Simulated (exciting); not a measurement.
# O K-edge absorption of LaGaO3, all-electron BSE, part 2 of 3

How far do the exchange and direct terms reshape the O K edge of LaGaO3?

exciting sodium; X-ray absorption, core-level Bethe-Salpeter equation, exchange and statically screened direct term, Tamm-Dancoff, all-electron LAPW+lo LDA.

So far. Step 3 (A richer basis for the empty states): Against the first ground state the total energy moves by -4 meV an atom and the gap by 0.00 eV.

## (4) Screening, kernels and BSE for O atom 5

The absorber has 2 Ga at 1.98 Å (bent, 162°, site symmetry 2).

input.xml reads:

```
<input>
  <title>LaGaO3</title>
  <structure speciespath="." autormt="false" epslat="1.0e-5">
    <crystal>
      <basevect>5.2372814671 3.0237458648 8.4614376941</basevect>
      <basevect>-5.2372814671 3.0237458648 8.4614376941</basevect>
      <basevect>0.0000000000 -6.0474917298 8.4614376941</basevect>
    </crystal>
    <species speciesfile="La.xml" rmt="2.310">
      <atom coord="0.7500000000 0.7500000000 0.7500000000"/>
      <atom coord="0.2500000000 0.2500000000 0.2500000000"/>
    </species>
    <species speciesfile="Ga.xml" rmt="2.100">
      <atom coord="0.5000000000 0.5000000000 0.5000000000"/>
      <atom coord="0.0000000000 0.0000000000 0.0000000000"/>
    </species>
    <species speciesfile="O.xml" rmt="1.523">
      <atom coord="0.3048000000 0.7500000000 0.1952000000"/>
      <atom coord="0.7500000000 0.1952000000 0.3048000000"/>
      <atom coord="0.1952000000 0.3048000000 0.7500000000"/>
      <atom coord="0.6952000000 0.2500000000 0.8048000000"/>
      <atom coord="0.2500000000 0.8048000000 0.6952000000"/>
      <atom coord="0.8048000000 0.6952000000 0.2500000000"/>
    </species>
  </structure>
  <groundstate do="skip" xctype="LDA_PW" ngridk="3 3 3" rgkmax="6.5" gmaxvr="14" nempty="8" swidth="0.001" maxscl="100" epsengy="1e-5"/>
  <xs xstype="BSE" ngridk="2 2 2" ngridq="2 2 2" vkloff="0.097 0.273 0.493" rgkmax="6.5" nempty="68" gqmax="3" lmaxapwwf="5" lmaxemat="2" broad="0.01654" tevout="true">
    <energywindow intv="18.058 19.675" points="439"/>
    <screening screentype="full" nempty="97"/>
    <BSE xas="true" xasspecies="3" xasatom="1" xasedge="K" bsetype="singlet" nstlxas="1 64"/>
    <qpointset>
      <qpoint>0 0 0</qpoint>
    </qpointset>
    <plan>
      <doonly task="xsgeneigvec"/>
      <doonly task="writepmatxs"/>
      <doonly task="scrgeneigvec"/>
      <doonly task="scrwritepmat"/>
      <doonly task="screen"/>
      <doonly task="scrcoulint"/>
      <doonly task="exccoulint"/>
    </plan>
  </xs>
</input>
```

input.xml for the last start (plan only) reads:

```
  <plan>
    <doonly task="bse"/>
  </plan>
```

Launch:

```sh
OMP_NUM_THREADS=1 mpirun -n 2 exciting
OMP_NUM_THREADS=2 exciting
```

Numbers of over 12 decimals in the logs are rounded to 6 here.

Output:

```text
| EXCITING SODIUM started for task xsgeneigvec ( 301)                          =
One-shot GS runs for BSE calculations
One-shot GS runs for k+qmt/2 grids
Info(xsgeneigvec): Generating eigenvectors for Q-point      1
Info(xsgeneigvec): Generation of eigenvectors finished
| EXCITING SODIUM started for task writepmatxs ( 320)                          =
Info(writepmatxs): Momentum matrix elements finished
| EXCITING SODIUM started for task scrgeneigvec ( 401)                         =
One-shot GS runs for BSE calculations
One-shot GS runs for k+qmt/2 grids
Info(xsgeneigvec): Generating eigenvectors for Q-point      1
Using screening GS parameters.
Info(xsgeneigvec): Generation of eigenvectors finished
| EXCITING SODIUM started for task scrwritepmat ( 420)                         =
Info(writepmatxs): Momentum matrix elements finished
Info(scrwritepmat): Momentum matrix elements for screening finished
| EXCITING SODIUM started for task screen ( 430)                               =
Info(screenlauncher): Calculating screening for unshifted q-grid.
Info(screenlauncher): Number of q points:       4
Info(screenlauncher): lowest (partially)  unoccupied state:     43
Info(screenlauncher): highest (partially) occupied state  :     42
Info(screenlauncher): number of occupied states considered:   42
Info(screenlauncher): number of unoccupied states considered:   98
Info(screenlauncher): Starting loop over q-points
Info(screenlauncher): Screening for unshifted q-grid finished
Info(screenlauncher): Screening finished
| EXCITING SODIUM started for task scrcoulint ( 440)                           =
Info(scrcoulintlauncher): Setting up screened Coulomb interaction matrix W.
Info(scrcoulintlauncher): Using momentum transfer vectors from list :   1 to  1
Info(scrcoulintlauncher): Calculating screened Coulomb interaction matrix W
Info(scrcoulintlauncher): Momentum transfer list index: iqmt=  1
Info(scrcoulintlauncher): Momentum transfer: vqmtl=   0.000   0.000   0.000
Info(scrcoulintlauncher): Calculating RR block of W
Info(scrcoulint): Inspecting occupations...
Info(setranges_modxs): Number of non-reduced k-points:        8
Info(setranges_modxs): Number of states considered:      111
Info(setranges_modxs): Number of (partially) occupied states:        2
Info(setranges_modxs): Highest (partially) occupied states:       42
Info(setranges_modxs): Number of (partially) unoccupied states:       69
Info(setranges_modxs): Lowest (partially) unoccupied states:       43
Info(scrcoulint): Selecting transitions...
Info(select_transitions): Inspecting transitions in the  band interval:
  lowest occupied state:   1
  highest occupied state:   2
  lowest unoccupied state:  43
  highest unoccupied state: 106
  Opening gap with a scissor of:      0.000/H      0.000/eV
Info(select_transitions): Number of participating transitions:    1024
Info(scrcoulint): Size of file SCCLI will be about     0.008789 GB
Info(scrcoulint): Using q-grid
Info(scrcoulint): Number of reduced q-points:      4
Info(scrcoulint): Number of non-reduced q-points:      8
Info(scrcoulint): Calculating W(G1,G2,qr) fourier coefficients
Info(scrcoulint): Calculating W matrix elements
Info(scrcoulintlauncher): Screened coulomb interaction finished for iqmt=   1
| EXCITING SODIUM started for task exccoulint ( 441)                           =
Info(exccoulintlauncher): Setting up exchange interaction matrix V.
Info(exccoulintlauncher): Using momentum transfer vectors from list :   1 to  1
Info(exccoulintlauncher):Calculating exchange interaction matrix V
Info(exccoulintlauncher): Momentum transfer list index: iqmt=  1
Info(exccoulintlauncher): Momentum transfer: vqmtl=   0.000   0.000   0.000
Info(exccoulintlauncher): Calculating RR block of V
Info(exccoulint): Inspecting occupations...
Info(setranges_modxs): Number of non-reduced k-points:        8
Info(setranges_modxs): Number of states considered:      111
Info(setranges_modxs): Number of (partially) occupied states:        2
Info(setranges_modxs): Highest (partially) occupied states:       42
Info(setranges_modxs): Number of (partially) unoccupied states:       69
Info(setranges_modxs): Lowest (partially) unoccupied states:       43
Info(exccoulint): Selecting transitions...
Info(select_transitions): Inspecting transitions in the  band interval:
  lowest occupied state:   1
  highest occupied state:   2
  lowest unoccupied state:  43
  highest unoccupied state: 106
  Opening gap with a scissor of:      0.000/H      0.000/eV
Info(select_transitions): Number of participating transitions:    1024
Info(exccoulint): Size of file EXCLI will be about     0.008789 GB
Info(exccoulint): Generating plane wave matrix elements for momentum transfer iqmt=   1
  Timing (in seconds)	   :     317.813
Info(exccoulint): Generating V matrix elements
Info(exccoulint): Zeroing Coulomb potential at G+qmt index:  1
Info(exccoulintlauncher): Exchange interaction finished for iqmt=   1
| EXCITING SODIUM started for task bse ( 445)                                  =
Info(bselauncher): Init time:    1.600776
Info(bselauncher): Setting up and diagonalizing BSE Hamiltonian.
Info(bselauncher): Using momentum transfer vectors from list :   1 to  1
Info(bselauncher): Distributing qmt-points over   1 processes.
Info(bselauncher): BSE type: singlet
Info(bselauncher): Momentum transfer list index: iqmt=  1
Info(bselauncher): Momentum transfer: vqmtl=   0.000   0.000   0.000
Info(bse): Inspecting occupations...
Info(setranges_modxs): Number of non-reduced k-points:        8
Info(setranges_modxs): Number of states considered:      111
Info(setranges_modxs): Number of (partially) occupied states:        2
Info(setranges_modxs): Highest (partially) occupied states:       42
Info(setranges_modxs): Number of (partially) unoccupied states:       69
Info(setranges_modxs): Lowest (partially) unoccupied states:       43
Info(select_transitions): Inspecting transitions in the  band interval:
  lowest occupied state:   1
  highest occupied state:   2
  lowest unoccupied state:  43
  highest unoccupied state: 106
  Opening gap with a scissor of:      0.000/H      0.000/eV
Info(select_transitions): Number of participating transitions:    1024
Info(bse): Selecting transitions...
Info(bse):bsegap (eV):   504.078478
Info(bse): Assembling BSE matrix
  RR/RA blocks of global BSE-Hamiltonian:
  Size of the Hamiltonian:    1024
  Number of k-points:       8
  Distributing matrix to   1 processes
  Local matrix shape   1024 x  1024
Info(bse): max local RAM needed for BSE matrices ~     0.015625 GB
Info(setup_bse_block): Setting up RR part of hamiltonian
Info(setup_bse_block): Singlet spin state
Info(bse): Diagonalizing RR Hamiltonian (TDA)
Info(bse): Invoking Lapack routine ZHEEVR
      1024 eigen solutions found in the interval:
         i1=       1 i2=    1024
Info(bse): Writing excition energies and oscillator strengths to text file.
Info(makespectrum_dist): Making spectrum using formula for coupling with time reversed AR basis.
Info(makespectrum_dist): Using formalism for vanishing momentum transfer.
Info(writederived): Writing quantities derived from the macroscopic dielectric function.
Info(bselauncher): Spectrum finished for iqmt=  1
Info(bselauncher): All done for BSE type singlet
```

The job ended after 10 min (2 MPI ranks of Arm Neoverse V2, shared host).

Wall time by task: xsgeneigvec 20 s, writepmatxs 8.7 s, scrgeneigvec 24 s, scrwritepmat 8.5 s, screen 1.8 min, scrcoulint 1.9 min, exccoulint 5.5 min, bse 2.7 s.

The O K spectrum of O atom 5 (energy from the Kohn–Sham onset, core level to the lowest empty state found on the meshes used, 503.38 eV; the ground-state mesh sets it, and the shifted mesh has its lowest transition 0.69 eV above it; Im ε scaled to the maximum of the singlet run; cut below the end of the band set):

| E (eV) | isotropic | ε ⊥ c | ε ∥ c |
| --- | --- | --- | --- |
| -4.0 | 0.02 | 0.02 | 0.02 |
| -3.5 | 0.02 | 0.02 | 0.02 |
| -3.0 | 0.03 | 0.03 | 0.03 |
| -2.5 | 0.04 | 0.04 | 0.04 |
| -2.0 | 0.05 | 0.05 | 0.05 |
| -1.5 | 0.08 | 0.07 | 0.08 |
| -1.0 | 0.13 | 0.13 | 0.15 |
| -0.5 | 0.29 | 0.27 | 0.33 |
| 0.0 | 0.49 | 0.48 | 0.50 |
| 0.5 | 0.55 | 0.54 | 0.58 |
| 1.0 | 0.67 | 0.66 | 0.69 |
| 1.5 | 0.97 | 1.00 | 0.92 |
| 2.0 | 0.87 | 0.92 | 0.78 |
| 2.5 | 0.71 | 0.73 | 0.68 |
| 3.0 | 0.58 | 0.56 | 0.63 |
| 3.5 | 0.42 | 0.40 | 0.45 |
| 4.0 | 0.32 | 0.31 | 0.33 |
| 4.5 | 0.24 | 0.24 | 0.23 |
| 5.0 | 0.19 | 0.20 | 0.19 |
| 5.5 | 0.23 | 0.24 | 0.22 |
| 6.0 | 0.30 | 0.30 | 0.29 |
| 6.5 | 0.42 | 0.42 | 0.41 |
| 7.0 | 0.46 | 0.46 | 0.46 |
| 7.5 | 0.48 | 0.50 | 0.44 |
| 8.0 | 0.44 | 0.44 | 0.43 |
| 8.5 | 0.35 | 0.35 | 0.36 |
| 9.0 | 0.25 | 0.25 | 0.25 |
| 9.5 | 0.25 | 0.25 | 0.26 |
| 10.0 | 0.31 | 0.30 | 0.32 |
| 10.5 | 0.26 | 0.26 | 0.27 |
| 11.0 | 0.24 | 0.24 | 0.25 |
| 11.5 | 0.27 | 0.27 | 0.27 |
| 12.0 | 0.23 | 0.24 | 0.22 |
| 12.5 | 0.17 | 0.18 | 0.15 |
| 13.0 | 0.13 | 0.13 | 0.11 |
| 13.5 | 0.10 | 0.11 | 0.10 |
| 14.0 | 0.09 | 0.09 | 0.09 |
| 14.5 | 0.08 | 0.08 | 0.07 |
| 15.0 | 0.08 | 0.08 | 0.07 |
| 15.5 | 0.10 | 0.10 | 0.10 |
| 16.0 | 0.12 | 0.11 | 0.13 |
| 16.5 | 0.12 | 0.11 | 0.14 |
| 17.0 | 0.13 | 0.12 | 0.16 |
| 17.5 | 0.13 | 0.11 | 0.17 |
| 18.0 | 0.11 | 0.09 | 0.14 |
| 18.5 | 0.10 | 0.09 | 0.13 |
| 19.0 | 0.10 | 0.09 | 0.14 |
| 19.5 | 0.12 | 0.09 | 0.16 |
| 20.0 | 0.12 | 0.10 | 0.16 |
| 20.5 | 0.10 | 0.09 | 0.12 |
| 21.0 | 0.10 | 0.10 | 0.10 |

Maxima (height): 1.6 eV (1.00), 7.4 eV (0.48), 10.0 eV (0.31), 11.5 eV (0.27) and 17.3 eV (0.13).

The Hamiltonian has 1024 rows. The lowest groups of eigenvalues and the brightest ones, on the scale above (the program counts from the shifted mesh's onset, 0.69 eV higher). Core spinors bring spin-forbidden partners, so dark means forbidden by spin or by symmetry, and the shifted mesh splits states that symmetry would keep together:

| energy (eV) | states within 10 meV | relative strength |
| --- | --- | --- |
| -0.341 | 2 | 0.49 |
| -0.247 | 3 | 0.13 |
| -0.236 | 1 | 0.17 |
| -0.182 | 2 | 0.17 |
| -0.164 | 2 | 0.14 |
| -0.095 | 2 | 0.013 |
| 1.184 | 2 | 0.54 |
| 1.388 | 1 | 0.86 |
| 1.525 | 1 | 0.99 |
| 1.657 | 2 | 0.69 |
| 1.698 | 1 | 1.00 |
| 6.354 | 2 | 0.50 |
| 7.999 | 2 | 0.52 |

## (5) Independent particles

input.xml, as its differences from that of step 4:

```diff
@@ -29,3 +29,3 @@
     <screening screentype="full" nempty="97"/>
-    <BSE xas="true" xasspecies="3" xasatom="1" xasedge="K" bsetype="singlet" nstlxas="1 64"/>
+    <BSE xas="true" xasspecies="3" xasatom="1" xasedge="K" bsetype="IP" nstlxas="1 64"/>
     <qpointset>
@@ -34,9 +34,3 @@
     <plan>
-      <doonly task="xsgeneigvec"/>
-      <doonly task="writepmatxs"/>
-      <doonly task="scrgeneigvec"/>
-      <doonly task="scrwritepmat"/>
-      <doonly task="screen"/>
-      <doonly task="scrcoulint"/>
-      <doonly task="exccoulint"/>
+      <doonly task="bse"/>
     </plan>
```

Launch:

```sh
OMP_NUM_THREADS=2 exciting
```

Output:

```text
| EXCITING SODIUM started for task bse ( 445)                                  =
Info(bselauncher): Init time:    1.602777
Info(bselauncher): Setting up and diagonalizing BSE Hamiltonian.
Info(bselauncher): Using momentum transfer vectors from list :   1 to  1
Info(bselauncher): Distributing qmt-points over   1 processes.
Info(bselauncher): BSE type: IP
Info(bselauncher): Momentum transfer list index: iqmt=  1
Info(bselauncher): Momentum transfer: vqmtl=   0.000   0.000   0.000
Info(bse): Inspecting occupations...
Info(setranges_modxs): Number of non-reduced k-points:        8
[...]
highest unoccupied state: 106
  Opening gap with a scissor of:      0.000/H      0.000/eV
Info(select_transitions): Number of participating transitions:    1024
Info(bse): Selecting transitions...
Info(bse):bsegap (eV):   504.078478
Info(bse): IP requested, nothing much to do
Info(bse): Writing excition energies and oscillator strengths to text file.
Info(makespectrum_dist): Making spectrum using formula for coupling with time reversed AR basis.
Info(makespectrum_dist): Using formalism for vanishing momentum transfer.
Info(writederived): Writing quantities derived from the macroscopic dielectric function.
Info(bselauncher): Spectrum finished for iqmt=  1
Info(bselauncher): All done for BSE type IP
```

Wall time 3 s (2 threads).

Maxima (height): 4.2 eV (0.66), 9.3 eV (0.53), 11.1 eV (0.52), 12.7 eV (0.42) and 18.0 eV (0.18); 1 lower ones aren't listed. Against the singlet run the r.m.s. difference is 70 %. Moving the earlier curve by +2.2 eV leaves 33 %. The highest maximum lies at 4.2 eV (0.66), against 1.6 eV (1.00).

## (6) Exchange alone

input.xml, as its differences from that of step 5:

```diff
@@ -29,3 +29,3 @@
     <screening screentype="full" nempty="97"/>
-    <BSE xas="true" xasspecies="3" xasatom="1" xasedge="K" bsetype="IP" nstlxas="1 64"/>
+    <BSE xas="true" xasspecies="3" xasatom="1" xasedge="K" bsetype="RPA" nstlxas="1 64"/>
     <qpointset>
```

Launch:

```sh
OMP_NUM_THREADS=2 exciting
```

Output:

```text
| EXCITING SODIUM started for task bse ( 445)                                  =
Info(bselauncher): Init time:    1.600542
Info(bselauncher): Setting up and diagonalizing BSE Hamiltonian.
Info(bselauncher): Using momentum transfer vectors from list :   1 to  1
Info(bselauncher): Distributing qmt-points over   1 processes.
Info(bselauncher): BSE type: RPA
Info(bselauncher): Momentum transfer list index: iqmt=  1
Info(bselauncher): Momentum transfer: vqmtl=   0.000   0.000   0.000
Info(bse): Inspecting occupations...
Info(setranges_modxs): Number of non-reduced k-points:        8
[...]
Info(setup_bse_block): Setting up RR part of hamiltonian
Info(setup_bse_block): Using RPA approximation
Info(bse): Diagonalizing RR Hamiltonian (TDA)
Info(bse): Invoking Lapack routine ZHEEVR
      1024 eigen solutions found in the interval:
         i1=       1 i2=    1024
Info(bse): Writing excition energies and oscillator strengths to text file.
Info(makespectrum_dist): Making spectrum using formula for coupling with time reversed AR basis.
Info(makespectrum_dist): Using formalism for vanishing momentum transfer.
Info(writederived): Writing quantities derived from the macroscopic dielectric function.
Info(bselauncher): Spectrum finished for iqmt=  1
Info(bselauncher): All done for BSE type RPA
```

The job ended after 4.5 s (2 threads).

Maxima (height): 4.3 eV (0.65), 9.4 eV (0.53), 11.1 eV (0.54), 12.8 eV (0.42) and 18.0 eV (0.18); 1 lower ones aren't listed. Against the independent-particle run the r.m.s. difference is 3 %.

## (7) Broadening

Changed against the first singlet run: half width (eV) from 0.45 to 0.11.

input.xml, as its differences from that of step 6:

```diff
@@ -26,6 +26,6 @@
   <groundstate do="skip" xctype="LDA_PW" ngridk="3 3 3" rgkmax="6.5" gmaxvr="14" nempty="8" swidth="0.001" maxscl="100" epsengy="1e-5"/>
-  <xs xstype="BSE" ngridk="2 2 2" ngridq="2 2 2" vkloff="0.097 0.273 0.493" rgkmax="6.5" nempty="68" gqmax="3" lmaxapwwf="5" lmaxemat="2" broad="0.01654" tevout="true">
-    <energywindow intv="18.058 19.675" points="439"/>
+  <xs xstype="BSE" ngridk="2 2 2" ngridq="2 2 2" vkloff="0.097 0.273 0.493" rgkmax="6.5" nempty="68" gqmax="3" lmaxapwwf="5" lmaxemat="2" broad="0.00404" tevout="true">
+    <energywindow intv="18.058 19.675" points="1199"/>
     <screening screentype="full" nempty="97"/>
-    <BSE xas="true" xasspecies="3" xasatom="1" xasedge="K" bsetype="RPA" nstlxas="1 64"/>
+    <BSE xas="true" xasspecies="3" xasatom="1" xasedge="K" bsetype="singlet" nstlxas="1 64"/>
     <qpointset>
```

Launch:

```sh
OMP_NUM_THREADS=2 exciting
```

Output:

```text
| EXCITING SODIUM started for task bse ( 445)                                  =
Info(bselauncher): Init time:    1.617371
Info(bselauncher): Setting up and diagonalizing BSE Hamiltonian.
Info(bselauncher): Using momentum transfer vectors from list :   1 to  1
Info(bselauncher): Distributing qmt-points over   1 processes.
Info(bselauncher): BSE type: singlet
Info(bselauncher): Momentum transfer list index: iqmt=  1
Info(bselauncher): Momentum transfer: vqmtl=   0.000   0.000   0.000
Info(bse): Inspecting occupations...
[...]
Info(setup_bse_block): Setting up RR part of hamiltonian
Info(setup_bse_block): Singlet spin state
Info(bse): Diagonalizing RR Hamiltonian (TDA)
Info(bse): Invoking Lapack routine ZHEEVR
      1024 eigen solutions found in the interval:
         i1=       1 i2=    1024
Info(bse): Writing excition energies and oscillator strengths to text file.
Info(makespectrum_dist): Making spectrum using formula for coupling with time reversed AR basis.
Info(makespectrum_dist): Using formalism for vanishing momentum transfer.
Info(writederived): Writing quantities derived from the macroscopic dielectric function.
Info(bselauncher): Spectrum finished for iqmt=  1
Info(bselauncher): All done for BSE type singlet
```

Wall time 4.5 s (2 threads).

Against the singlet run the r.m.s. difference is 30 %. The highest maximum lies at 1.7 eV (1.83), against 1.6 eV (1.00). Only the width of each line changes; the area stays. A table step wider than the lines misses their tops.

| E (eV) | first run | this run |
| --- | --- | --- |
| -3.0 | 0.03 | 0.01 |
| -2.0 | 0.05 | 0.01 |
| -1.0 | 0.13 | 0.04 |
| 0.0 | 0.49 | 0.56 |
| 1.0 | 0.67 | 0.50 |
| 2.0 | 0.87 | 0.81 |
| 3.0 | 0.58 | 0.70 |
| 4.0 | 0.32 | 0.28 |
| 5.0 | 0.19 | 0.07 |
| 6.0 | 0.30 | 0.24 |
| 7.0 | 0.46 | 0.51 |
| 8.0 | 0.44 | 0.62 |
| 9.0 | 0.25 | 0.16 |
| 10.0 | 0.31 | 0.43 |
| 11.0 | 0.24 | 0.20 |
| 12.0 | 0.23 | 0.24 |
| 13.0 | 0.13 | 0.09 |
| 14.0 | 0.09 | 0.07 |
| 15.0 | 0.08 | 0.03 |
| 16.0 | 0.12 | 0.12 |
| 17.0 | 0.13 | 0.16 |
| 18.0 | 0.11 | 0.10 |
| 19.0 | 0.10 | 0.10 |
| 20.0 | 0.12 | 0.14 |
| 21.0 | 0.10 | 0.12 |

(Continued in part 3 of 3.)

[Banner, clock and machine lines of the logs are left out without a mark of their own.]

[Logs are printed without paths, hosts, clocks, repeated set-up lines and the standing remarks that a program may print on its own settings, such as how far it seeks lower states.]

[Hosts, paths, dates, database ids (printed as entryN), source tags and the programs' standing remarks are cut or masked in the printed files.]
